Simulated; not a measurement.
# The substitutional impurity I_O in ZnO (P6_3mc) at charge 0

One charge state (0) of a substitutional impurity in ZnO (P6_3mc), run in a cell of 72 host atoms with 1 O taken out and 1 I put in.

Method: plane-wave PAW DFT, r2SCAN; relaxation and single points of a defect supercell.

## Step 1: Starting point

The cell holds 72 atoms: 36 Zn, 35 O and 1 I. Its edges and angles: a = 9.705 Å, b = 9.705 Å, c = 10.424 Å, α = 90.0°, β = 90.0°, γ = 120.0°. It derives from ZnO (space group P6_3mc). Nearest the centre at fractional (0.556, 0.444, 0.440): I35 at 0.00 Å, Zn30 at 1.97 Å, Zn62 at 1.97 Å, Zn38 at 1.97 Å, Zn33 at 1.98 Å, O32 at 3.21 Å, O28 at 3.21 Å, O64 at 3.21 Å.

The host's dielectric constants go in as inputs: (5.30, 5.30, 5.34) for the electrons alone, (10.07, 10.07, 10.93) with the ions, from a response run on this crystal (DFPT, PBEsol) at that run's own cell.

The cell's shortest repeat is 9.7 Å.

The total moment is held at 1 μB.

## Step 2: Relaxation, r2SCAN

Each atom starts 0.05 Å or so off its site in a random direction: a symmetric start keeps its symmetry, and would miss off-centre moves and Jahn–Teller distortions. Forces are taken at one point at (¼, ¼, ¼). The electron count is odd, so at least one spin is unpaired; this run locks the moment at 1 μB.

Input file q0_M1.relax/input.yaml:

```yaml
crystal:
  lattice:
    - [9.70468648, 0.0, 0.0]
    - [-4.85234324, 8.40450503, 0.0]
    - [0.0, 0.0, 10.424417]
  atoms:
    - { symbol: Zn, position: [0.22222222, 0.11111111, 0.25020876] }
    - { symbol: Zn, position: [0.11111111, 0.22222222, 0.00020876] }
    - { symbol: O, position: [0.22222222, 0.11111111, 0.43994624] }
    - { symbol: O, position: [0.11111111, 0.22222222, 0.18994624] }
    - { symbol: Zn, position: [0.22222222, 0.11111111, 0.75020876] }
    - { symbol: Zn, position: [0.11111111, 0.22222222, 0.50020876] }
    - { symbol: O, position: [0.22222222, 0.11111111, 0.93994624] }
    - { symbol: O, position: [0.11111111, 0.22222222, 0.68994624] }
    - { symbol: Zn, position: [0.22222222, 0.44444444, 0.25020876] }
    - { symbol: Zn, position: [0.11111111, 0.55555556, 0.00020876] }
    - { symbol: O, position: [0.22222222, 0.44444444, 0.43994624] }
    - { symbol: O, position: [0.11111111, 0.55555556, 0.18994624] }
    - { symbol: Zn, position: [0.22222222, 0.44444444, 0.75020876] }
    - { symbol: Zn, position: [0.11111111, 0.55555556, 0.50020876] }
    - { symbol: O, position: [0.22222222, 0.44444444, 0.93994624] }
    - { symbol: O, position: [0.11111111, 0.55555556, 0.68994624] }
    - { symbol: Zn, position: [0.22222222, 0.77777778, 0.25020876] }
    - { symbol: Zn, position: [0.11111111, 0.88888889, 0.00020876] }
    - { symbol: O, position: [0.22222222, 0.77777778, 0.43994624] }
    - { symbol: O, position: [0.11111111, 0.88888889, 0.18994624] }
    - { symbol: Zn, position: [0.22222222, 0.77777778, 0.75020876] }
    - { symbol: Zn, position: [0.11111111, 0.88888889, 0.50020876] }
    - { symbol: O, position: [0.22222222, 0.77777778, 0.93994624] }
    - { symbol: O, position: [0.11111111, 0.88888889, 0.68994624] }
    - { symbol: Zn, position: [0.55555556, 0.11111111, 0.25020876] }
    - { symbol: Zn, position: [0.44444444, 0.22222222, 0.00020876] }
    - { symbol: O, position: [0.55555556, 0.11111111, 0.43994624] }
    - { symbol: O, position: [0.44444444, 0.22222222, 0.18994624] }
    - { symbol: Zn, position: [0.55555556, 0.11111111, 0.75020876] }
    - { symbol: Zn, position: [0.44444444, 0.22222222, 0.50020876] }
    - { symbol: O, position: [0.55555556, 0.11111111, 0.93994624] }
    - { symbol: O, position: [0.44444444, 0.22222222, 0.68994624] }
    - { symbol: Zn, position: [0.55555556, 0.44444444, 0.25020876] }
    - { symbol: Zn, position: [0.44444444, 0.55555556, 0.00020876] }
    - { symbol: I, position: [0.55555556, 0.44444444, 0.43994624] }
    - { symbol: O, position: [0.44444444, 0.55555556, 0.18994624] }
    - { symbol: Zn, position: [0.55555556, 0.44444444, 0.75020876] }
    - { symbol: Zn, position: [0.44444444, 0.55555556, 0.50020876] }
    - { symbol: O, position: [0.55555556, 0.44444444, 0.93994624] }
    - { symbol: O, position: [0.44444444, 0.55555556, 0.68994624] }
    - { symbol: Zn, position: [0.55555556, 0.77777778, 0.25020876] }
    - { symbol: Zn, position: [0.44444444, 0.88888889, 0.00020876] }
    - { symbol: O, position: [0.55555556, 0.77777778, 0.43994624] }
    - { symbol: O, position: [0.44444444, 0.88888889, 0.18994624] }
    - { symbol: Zn, position: [0.55555556, 0.77777778, 0.75020876] }
    - { symbol: Zn, position: [0.44444444, 0.88888889, 0.50020876] }
    - { symbol: O, position: [0.55555556, 0.77777778, 0.93994624] }
    - { symbol: O, position: [0.44444444, 0.88888889, 0.68994624] }
    - { symbol: Zn, position: [0.88888889, 0.11111111, 0.25020876] }
    - { symbol: Zn, position: [0.77777778, 0.22222222, 0.00020876] }
    - { symbol: O, position: [0.88888889, 0.11111111, 0.43994624] }
    - { symbol: O, position: [0.77777778, 0.22222222, 0.18994624] }
    - { symbol: Zn, position: [0.88888889, 0.11111111, 0.75020876] }
    - { symbol: Zn, position: [0.77777778, 0.22222222, 0.50020876] }
    - { symbol: O, position: [0.88888889, 0.11111111, 0.93994624] }
    - { symbol: O, position: [0.77777778, 0.22222222, 0.68994624] }
    - { symbol: Zn, position: [0.88888889, 0.44444444, 0.25020876] }
    - { symbol: Zn, position: [0.77777778, 0.55555556, 0.00020876] }
    - { symbol: O, position: [0.88888889, 0.44444444, 0.43994624] }
    - { symbol: O, position: [0.77777778, 0.55555556, 0.18994624] }
    - { symbol: Zn, position: [0.88888889, 0.44444444, 0.75020876] }
    - { symbol: Zn, position: [0.77777778, 0.55555556, 0.50020876] }
    - { symbol: O, position: [0.88888889, 0.44444444, 0.93994624] }
    - { symbol: O, position: [0.77777778, 0.55555556, 0.68994624] }
    - { symbol: Zn, position: [0.88888889, 0.77777778, 0.25020876] }
    - { symbol: Zn, position: [0.77777778, 0.88888889, 0.00020876] }
    - { symbol: O, position: [0.88888889, 0.77777778, 0.43994624] }
    - { symbol: O, position: [0.77777778, 0.88888889, 0.18994624] }
    - { symbol: Zn, position: [0.88888889, 0.77777778, 0.75020876] }
    - { symbol: Zn, position: [0.77777778, 0.88888889, 0.50020876] }
    - { symbol: O, position: [0.88888889, 0.77777778, 0.93994624] }
    - { symbol: O, position: [0.77777778, 0.88888889, 0.68994624] }
  host:
    repeats: [3, 3, 2]
    atoms:
      - { symbol: Zn, position: [0.66666667, 0.33333333, 0.50041752] }
      - { symbol: Zn, position: [0.33333333, 0.66666667, 0.00041752] }
      - { symbol: O, position: [0.66666667, 0.33333333, 0.87989248] }
      - { symbol: O, position: [0.33333333, 0.66666667, 0.37989248] }
basis:
  ecutwfc: 500
  xc_grid: 2
hamiltonian:
  xc: r2scan
  pseudopotentials: { kind: paw, paw: { folder: soft_1 } }
kpoints:
  mp_grid: { grid: [1, 1, 1], shift: [0.25, 0.25, 0.25] }
magnetization:
  spin_polarized: true
  initial_magnetization: 1
  spin_locking: { lock_magnetization: hard }
scf:
  occupations: { method: fixed }
  max_iter: 60
output:
  forces: true
  charged_corrections:
    epsilon: [5.3, 5.3, 5.34]
    static_epsilon: [10.07, 10.07, 10.93]
    defect_position: [0.555556, 0.444444, 0.439946]
relax:
  f_tol: 0.02
  max_steps: 80
  random_displacement: { amplitude: 0.05, seed: 6761 }
checkpoint:
  write: "../q0_M1.relax.run"
  compress: false
  write_wavefunctions: true
  write_every: 100000
```

Launch:

```sh
$ dft run input.yaml --threads 8 --pin off --max-ram 15073MiB --backend cpu --events-out ev --progress --plain --runs-dir out
```

Numbers of over 12 decimals in the logs are rounded to 6 here.

The program printed:

```text
[... repeated set-up lines and file paths are left out, and long positions are rounded to six places ...]
Warning: This run holds its total moment fixed (magnetization.spin_locking.lock_magnetization: hard) and mixes its density by anderson or broyden (scf.mixing.algorithm, typed or taken by auto). [...]
Engine: dft, aarch64-unknown-linux-gnu
Pseudopotentials: kind: paw
Pseudopotential: Zn, paw, valence charge 12, recommended cutoff 500 eV (meta_gga), soft_1/Zn.paw
Pseudopotential: O, paw, valence charge 6, recommended cutoff 500 eV (meta_gga), soft_1/O.paw
Pseudopotential: I, paw, valence charge 17, recommended cutoff 500 eV (meta_gga), soft_1/I.paw
Functional definition: r2SCAN
  parameter k0 = 0.174
  parameter k1 = 0.065
  parameter a1 = 4.9479
  exchange = r2scan_x(k0 = k0, k1 = k1, a1 = a1)
  correlation = r2scan_c
Crystal: 72 atoms, lattice volume = 850.248 Å³
Basis set: ecut = 500 eV, 21561 PW (Γ), exchange–correlation on 144×144×160 points (8 copies of the dense FFT grid, shifted against one another)
Bands: 402, of which v1, the nominal top of the filled ones, is band 330 counted from 1 (329 counted from 0)
Symmetry: 1 space group operations
k-points: 1
Non-local potential: Zn, projectors of the file, l = 0: 2, l = 1: 2, l = 2: 3, l = 3: 1
Non-local potential: O, projectors of the file, l = 0: 2, l = 1: 2, l = 2: 1
Non-local potential: I, projectors of the file, l = 0: 2, l = 1: 2, l = 2: 2, l = 3: 1
PAW form: soft (Blöchl's): semilocal exchange-correlation on the pseudo side does not see the compensation charge
PAW frozen core: Zn, regenerated for the run's functional (the file was generated under x = pbe(κ = 0.804, μ = 0.219515), c = pbe(β = 0.066725))
PAW frozen core: O, regenerated for the run's functional (the file was generated under x = pbe(κ = 0.804, μ = 0.219515), c = pbe(β = 0.066725))
PAW frozen core: I, regenerated for the run's functional (the file was generated under x = pbe(κ = 0.804, μ = 0.219515), c = pbe(β = 0.066725))
PAW one-centre angular grid: Zn, 590 points (default); XC on 160 Gauss nodes
PAW one-centre angular grid: O, 302 points (default); XC on 160 Gauss nodes
PAW one-centre angular grid: I, 590 points (default); XC on 160 Gauss nodes
Initial density: superposition of atomic densities (chi_scale 0.1, normalization cell, long waves kept (reshape's long-wave potential 0.33 eV rms))
Starting moments: Σ|m| = 1 μB on 72 of 72 sites
Initial wavefunctions: pseudopotential atomic-orbital guess
Functional: x = r2scan, c = r2scan; τ floored in thin density (d = 2e-4 eV/Å³)
SCF iter   1: F=—  HF=-147177.969466 eV  |F-HF|=—  |Δ(HF+E_count)|=         —  Δρ=6.17e-2 (↑5.93e-2 ↓6.17e-2)  dr2=6.51e1  dr2_τ=4.09e-1  dr2_m=1.41e-2  M=1.000 μB ∫|m|=1.000 μB  β_m=1.20  ethr=3.10e-3  ⟨swp⟩=7.0  Hψ=2952  notcnv=0  defer=140
preconditioner: auto → Resta (q_TF=auto, 2.615 Å⁻¹)  ε∞=5.7  [insulator: Δε(μ)=0.821 eV  Ē_g=14.966 eV  n_scr=242 (ndim 8)  ℏωp=32.4 eV  f_vac=0.000  ε∞_Penn≈5.7]
spin=Collinear: Resta preconditioning applied to the charge; magnetization (m = ρ↑ − ρ↓) channel mixes plain (no charge-response kernel on spin).
SCF iter   2: F=—  HF=-147164.168496 eV  |F-HF|=—  |Δ(HF+E_count)|=    1.38e1  Δρ=3.21e-2 (↑3.21e-2 ↓3.18e-2)  dr2=2.07e1  dr2_τ=8.42e-2  dr2_m=1.96e-4  M=1.000 μB ∫|m|=1.025 μB  β_m=1.20  ethr=3.10e-3  ⟨swp⟩=3.0  Hψ=1473  notcnv=0  defer=140  κ⁻¹=1.0e0(r=1)
SCF iter   3: F=—  HF=-147161.895494 eV  |F-HF|=—  |Δ(HF+E_count)|=    2.27e0  Δρ=8.79e-3 (↑8.70e-3 ↓8.79e-3)  dr2=2.49e0  dr2_τ=1.46e-2  dr2_m=6.82e-4  M=1.000 μB ∫|m|=1.045 μB  β_m=1.20  ethr=3.10e-3  ⟨swp⟩=3.5  Hψ=1364  notcnv=0  defer=141  κ⁻¹=1.6e-2(r=2)
SCF iter   4: F=—  HF=-147161.512450 eV  |F-HF|=—  |Δ(HF+E_count)|=   3.83e-1  Δρ=4.21e-3 (↑4.14e-3 ↓4.21e-3)  dr2=4.46e-1  dr2_τ=6.33e-3  dr2_m=9.54e-4  M=1.000 μB ∫|m|=1.046 μB  β_m=1.20  ethr=3.78e-4  ⟨swp⟩=3.0  Hψ=1369  notcnv=0  defer=141  κ⁻¹=7.9e-3(r=3)
SCF iter   5: F=—  HF=-147161.774321 eV  |F-HF|=—  |Δ(HF+E_count)|=   2.62e-1  Δρ=3.99e-3 (↑3.99e-3 ↓3.89e-3)  dr2=2.20e-1  dr2_τ=1.48e-3  dr2_m=3.48e-5  M=1.000 μB ∫|m|=1.050 μB  β_m=1.20  ethr=6.76e-5  ⟨swp⟩=3.0  Hψ=1262  notcnv=0  defer=141  κ⁻¹=9.6e-4(r=4)
SCF iter   6: F=—  HF=-147161.888921 eV  |F-HF|=—  |Δ(HF+E_count)|=   1.15e-1  Δρ=6.09e-4 (↑6.09e-4 ↓5.87e-4)  dr2=8.50e-3  dr2_τ=1.15e-4  dr2_m=1.00e-4  M=1.000 μB ∫|m|=1.051 μB  β_m=1.20  ethr=3.34e-5  ⟨swp⟩=3.0  Hψ=1261  notcnv=0  defer=141  κ⁻¹=2.0e-4(r=5)
SCF iter   7: F=—  HF=-147161.866888 eV  |F-HF|=—  |Δ(HF+E_count)|=   2.20e-2  Δρ=5.67e-4 (↑5.67e-4 ↓5.49e-4)  dr2=6.27e-3  dr2_τ=4.39e-5  dr2_m=4.63e-6  M=1.000 μB ∫|m|=1.049 μB  β_m=1.20  ethr=1.29e-6  ⟨swp⟩=3.0  Hψ=1681  notcnv=0  defer=141  κ⁻¹=2.7e-5(r=6)
SCF iter   8: F=—  HF=-147161.866631 eV  |F-HF|=—  |Δ(HF+E_count)|=   2.56e-4  Δρ=4.78e-4 (↑4.78e-4 ↓4.53e-4)  dr2=2.20e-3  dr2_τ=1.17e-5  dr2_m=3.43e-6  M=1.000 μB ∫|m|=1.048 μB  β_m=1.20  ethr=9.51e-7  ⟨swp⟩=3.0  Hψ=1510  notcnv=0  defer=141  κ⁻¹=8.6e-6(r=7)
SCF iter   9: F=—  HF=-147161.874775 eV  |F-HF|=—  |Δ(HF+E_count)|=   8.14e-3  Δρ=3.32e-4 (↑3.20e-4 ↓3.32e-4)  dr2=1.76e-3  dr2_τ=5.66e-6  dr2_m=5.39e-7  M=1.000 μB ∫|m|=1.048 μB  β_m=1.20  ethr=3.34e-7  ⟨swp⟩=3.0  Hψ=1459  notcnv=0  defer=141  κ⁻¹=2.4e-6(r=8)
[...]
relax step   6: F+E_penalty+E_count = -147174.55858790 eV  Δ(F+E_penalty+E_count) = +4.371e-2 eV  max|allowed force component| = 7.694e-1 eV/Å  Δτ_max = 0.2000 Å  (10 SCF iters, dr2 threshold 5.21e-6 eV, rejected (line search))
relax step   7: F+E_penalty+E_count = -147174.62246044 eV  Δ(F+E_penalty+E_count) = -2.017e-2 eV  max|allowed force component| = 7.077e-2 eV/Å  Δτ_max = 0.0451 Å  (12 SCF iters, accepted)
relax step   8: F+E_penalty+E_count = -147174.62320069 eV  Δ(F+E_penalty+E_count) = -7.403e-4 eV  max|allowed force component| = 3.143e-2 eV/Å  Δτ_max = 0.0143 Å  (8 SCF iters, accepted)
[...]
relax step   9: F+E_penalty+E_count = -147174.62335230 eV  Δ(F+E_penalty+E_count) = -1.516e-4 eV  max|allowed force component| = 2.385e-3 eV/Å  Δτ_max = 0.0025 Å  (7 SCF iters, accepted)
NSCF: frozen V_eff on 1 k-points
the band table was solved once a step of the walk had ended and its energy, with any forces and stress, was formed, with the checks that follow a solve (3113 applications of the Hamiltonian). They found nothing against the state; [...]
iter 1 solved again at ethr=1.62e-12 eV; its pass at ethr=3.10e-3 eV (dr2=1.07e-8 eV) is discarded
SCF iter   1: F=—  HF=-147174.623352 eV  |F-HF|=—  |Δ(HF+E_count)|=         —  Δρ=6.56e-7 (↑6.37e-7 ↓6.56e-7)  dr2=1.06e-8  dr2_τ=1.08e-10  dr2_m=2.37e-10  M=1.000 μB ∫|m|=1.050 μB  β_m=1.20  ethr=1.62e-12  ⟨swp⟩=2.0  Hψ=2849  notcnv=0
SCF iter   2: F=-147174.623352 eV  HF=-147174.623352 eV  |F-HF|=3.64e-9  |Δ(HF+E_count)|=   4.02e-9  Δρ=4.53e-7 (↑4.51e-7 ↓4.53e-7)  dr2=6.05e-9  dr2_τ=2.93e-11  dr2_m=1.09e-11  M=1.000 μB ∫|m|=1.050 μB  ethr=1.61e-12  ⟨swp⟩=2.0  Hψ=1471  notcnv=0
SCF 10 converged in 2 iterations: F = -147174.623352 eV  dr2 = 6.05e-9
NSCF: frozen V_eff on 1 k-points
the band table was solved once a step of the walk had ended and its energy, with any forces and stress, was formed, with the checks that follow a solve (2301 applications of the Hamiltonian). They found nothing against the state; [...]
SCF converged after 2 iterations
Stability not checked: this state was not tested for a lower state beside it, because the mixer in use, unlike msr1, does not test its closes by its own steps (another_mixer; see scf.mixing.algorithm and scf.lower_state_search)
Magnetization: 1.0000 μB (330.0000 up, 329.0000 down)
Absolute magnetization: 1.0656 μB (∫|ρ↑−ρ↓|, with the PAW one-centre terms)
Spin contamination: 0.0003 ħ² per cell (⟨S²⟩ above its minimum at these occupations)
Per-site moments (μB) at R_I (Å): [(0.00189323, 0.809816), (0.00167136, 0.808967), (0.00851955, 0.796646), [... 69 left out ...]
Free energy (F): -147174.623352 eV
Harris-Foulkes:  -147174.623352 eV  (|F-HF|=3.64e-9)
Internal energy: -147174.623352 eV  (E = F + TS)
E sigma→0 (E₀):  -147174.623352 eV
Fermi energy:    9.954412 (↑ 9.954412, ↓ 7.178103) eV
--- Per-component energies (eV) ---
  E_band       = 741.955608
  E_kinetic    = 11359.066472
  E_local      = -80858.954907  (includes V_loc(G=0)·N_el)
  E_nonlocal   = 31871.359726
  E_hartree    = 30660.832552
  E_xc         = -5086.637286
  E_vxc        = -5517.962920  (∫ρ·V_xc dr)
  E_paw        = -79643.631955  (= ΣΔE_a)
  E_vpaw       = -17756.599378  (= ΣTr[D̂ρ^β])
  E_aug_tail   = 0.010544  (compensation charges beyond the density's cutoff)
  E_vtau       = 323.370878  (kinetic-family band-sum trace: ∫τ·v_τ [+ j·A + Jᵃ·Aᵃ] dr)
  E_ewald      = -55469.049441
  E_core_change = -7.619056  (= ΣΔE_core)
  E_smearing   = -0.000000  (= −TS)
  E_closure    = -0.000000  (closes the sum)
  Σ components = -147174.623352   (vs F -147174.623352, Δ=0.00e0)
--- Forces (eV/Å), atoms counted from 1 ---
  atom   1  Zn     0.00015186     0.00040546    -0.00004664
  atom   2  Zn    -0.00035328    -0.00045353     0.00156334
  [... 25 atoms left out ...]
  atom  28  O     -0.00029887     0.00119588     0.00130866
  [... 1 atom left out ...]
  atom  30  Zn    -0.00085121     0.00004557    -0.00140811
  [... 1 atom left out ...]
  atom  32  O     -0.00029800     0.00159034    -0.00047493
  atom  33  Zn    -0.00055877    -0.00053356    -0.00092496
  [... 1 atom left out ...]
  atom  35  I      0.00104033    -0.00037359    -0.00099682
  [... 2 atoms left out ...]
  atom  38  Zn    -0.00049923     0.00034992    -0.00109921
  [... 1 atom left out ...]
  atom  40  O      0.00100482    -0.00097613    -0.00068685
  [... 19 atoms left out ...]
  atom  60  O      0.00021073    -0.00040537    -0.00012408
  [... 1 atom left out ...]
  atom  62  Zn    -0.00063867     0.00092998    -0.00167657
  [... 1 atom left out ...]
  atom  64  O     -0.00191935    -0.00118446    -0.00063426
  [... 8 atoms left out ...]
  max |Σ_I F_I| component: 1.35e-3 eV/Å
--- Band table (eV) ---
  k-point 0 ↑: bands = ["-38.0156", "-38.0149", "-38.0124", "-38.0017", [... 394 left out ...] "17.8854", "18.0772", "18.1398", "18.1986"]
  k-point 0 ↓: bands = ["-38.0131", "-38.0118", "-38.0093", "-37.9993", [... 394 left out ...] "17.9170", "18.1090", "18.1710", "18.2295"]
--- Relaxed structure (9 steps of the walk, 8 accepted, 0 SCFs on fresh bases) ---
  F+E_penalty+E_count = -147174.62335230 eV   max|allowed force component| = 2.385e-3 eV/Å
  atoms:
    - { symbol: Zn, position: [0.224276, 0.111051, 0.249262] }
    - { symbol: Zn, position: [0.108313, 0.220481, 0.005071] }
    [... 25 atoms left out ...]
    - { symbol: O, position: [0.439819, 0.212528, 0.176919] }
    [... 1 atom left out ...]
    - { symbol: Zn, position: [0.416030, 0.165495, 0.524294] }
    [... 1 atom left out ...]
    - { symbol: O, position: [0.441633, 0.216525, 0.705061] }
    - { symbol: Zn, position: [0.555488, 0.443690, 0.176404] }
    [... 1 atom left out ...]
    - { symbol: I, position: [0.555859, 0.444210, 0.428471] }
    [... 2 atoms left out ...]
    - { symbol: Zn, position: [0.415899, 0.583377, 0.524174] }
    [... 1 atom left out ...]
    - { symbol: O, position: [0.441534, 0.557648, 0.704869] }
    [... 19 atoms left out ...]
    - { symbol: O, position: [0.786709, 0.559487, 0.176758] }
    [... 1 atom left out ...]
    - { symbol: Zn, position: [0.834478, 0.583583, 0.524435] }
    [... 1 atom left out ...]
    - { symbol: O, position: [0.782842, 0.557681, 0.705031] }
    [... 8 atoms left out ...]
```

Wall time 6.3 min (8 threads of Arm Neoverse V2, shared host); peak memory 5.2 GiB; 49 min of CPU time.

The steps of the relaxation:

```
step  energy less that of the first step (eV)  largest force component (eV/Å)
   1                                   0.0000                         18.2925
   2                                  -7.4429                          6.8290
   3                                 -11.4024                          2.8127
   4                                 -12.5415                          0.9067
   5                                 -12.7286                          0.2558
   6                                 -12.6849                          0.7694
   7                                 -12.7488                          0.0708
   8                                 -12.7495                          0.0314
   9                                 -12.7497                          0.0024
```

Relaxation step 6 was tried and not accepted.

The atoms that moved most (Å, from the sites as typed, ahead of the random displacement, the mean shift of all atoms taken out):

```
atom      dx      dy      dz  length
Zn33   0.002  -0.002  -0.776   0.776
Zn62   0.413   0.240   0.246   0.537
Zn38  -0.413   0.238   0.244   0.536
Zn30  -0.002  -0.473   0.245   0.532
Zn58   0.086   0.050  -0.151   0.181
Zn26  -0.001  -0.100  -0.149   0.180
Zn34  -0.087   0.050  -0.149   0.179
 O60   0.066   0.037  -0.144   0.163
```

The largest force component ends at 0.0024 eV/Å, within the tolerance of 0.02 eV/Å. The energy fell by 12.75 eV, counted from the randomly displaced start.

Neighbours of I35 at the end:

```
atom  distance (Å)
Zn62         2.546
Zn30         2.547
Zn38         2.549
Zn33         2.628
 O36         3.263
 O60         3.263
 O28         3.266
 O67         3.284
 O59         3.285
 O27         3.286
 O43         3.287
  O3         3.288
 O11         3.290
```

(Continued in part 2 of 2.)

[Logs are printed without paths, hosts, clocks, repeated set-up lines and the standing remarks that a program may print on its own settings, such as how far it seeks lower states.]

[Hosts, paths, dates, database ids (printed as entryN), source tags and the programs' standing remarks are cut or masked in the printed files.]

[A defect's name tells the site on which it was built; relaxed atoms can leave that site.]

[For some hosts the program warned that the k-mesh of the response run may be too coarse for force constants and the static dielectric constant; such warnings are not shown here.]
